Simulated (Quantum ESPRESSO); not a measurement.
## GaN (F-43m): zone-centre phonons

The structure is cubic, space group F-43m (No. 216). Conventional cell: a = 4.549 Å, b = 4.549 Å, c = 4.549 Å, α = 90.00°, β = 90.00°, γ = 90.00°. Nearest to Ga lie 4 N at 1.97 Å. Nearest to N lie 4 Ga at 1.97 Å. Farther neighbours and most contacts between anions are not listed.

```xyz
2
Lattice="-2.2747 0.0000 2.2747 0.0000 2.2747 2.2747 -2.2747 2.2747 0.0000" Properties=species:S:1:pos:R:3 pbc="T T T"
Ga    0.0000    0.0000    0.0000
N    -3.4121    3.4121    3.4121
```

| Item | Value |
| --- | --- |
| method | DFT PBE, scalar-relativistic, plane waves, PseudoDojo norm-conserving pseudopotentials |
| program | Quantum ESPRESSO 7.5 |
| settings of one run | cutoff 92 Ry, 12×12×12 k-mesh, fixed occupations, response threshold 1.00e-18, field response on, q point (0, 0, 0) |
| notes | These are harmonic frequencies at zero temperature: anharmonic shifts and linewidths and thermal expansion are left out. The structure comes from a database and need not be the phase that is stable at ambient conditions. |
| space group after relaxation | F-43m |
| volume per atom | 11.8 Å³ |
| gap on the k-mesh | 1.58 eV |
| highest optical zone-centre mode (no LO-TO term) | 517.7 cm⁻¹ |
| highest mode moved by the LO-TO term | 692.2 cm⁻¹ |
| mean high-frequency dielectric constant | 6.18 |
| largest Born charge in size (third of the trace) | 2.70 e |
| mean static dielectric constant | 11.0 |
| imaginary optical modes at the zone centre (no q mesh in this session) | none |

At the PBE level the optical modes of GaN (F-43m) at the zone centre (no LO-TO term) lie at 518 cm⁻¹. Along the directions run, the highest mode that the macroscopic field moves lies at 692 cm⁻¹.

Measured cost of this study's runs, whether or not they are used above (PBE, GaN, 2 atoms), on shared hosts:

| program | run | k-mesh | cutoff | hardware | runs | wall time |
| --- | --- | --- | --- | --- | --- | --- |
| Quantum ESPRESSO's pw.x | SCF | 8×8×8 | 92 Ry | 4 MPI ranks of Arm Neoverse V2 | 1 | 4 s |
| Quantum ESPRESSO's pw.x | cell relaxation | 10×10×10 | 110 Ry | 4 MPI ranks of Arm Neoverse V2 | 1 | 40 s |
| Quantum ESPRESSO's pw.x | SCF | 12×12×12 | 92 Ry | 4 MPI ranks of Arm Neoverse V2 | 6 | 10 s to 1.7 min each |
| Quantum ESPRESSO's ph.x | phonons by linear response | 12×12×12 | 92 Ry | 4 MPI ranks of Arm Neoverse V2 | 5 | 3.4 to 3.5 min each |
| Quantum ESPRESSO's dynmat.x | zone-centre modes, IR and Raman | 12×12×12 | 92 Ry | 1 thread of Arm Neoverse V2 | 2 | 0.45 s each |

Each time is that of one step. Some steps read the files of earlier runs, which need not all be listed here.

[Host names and launcher messages were left out of these logs when they were recorded.]

[Logs are printed without paths, hosts, clocks, repeated set-up lines and the standing remarks that a program may print on its own settings, such as how far it seeks lower states.]

[Hosts, paths, dates, database ids (printed as entryN), source tags and the programs' standing remarks are cut or masked in the printed files.]
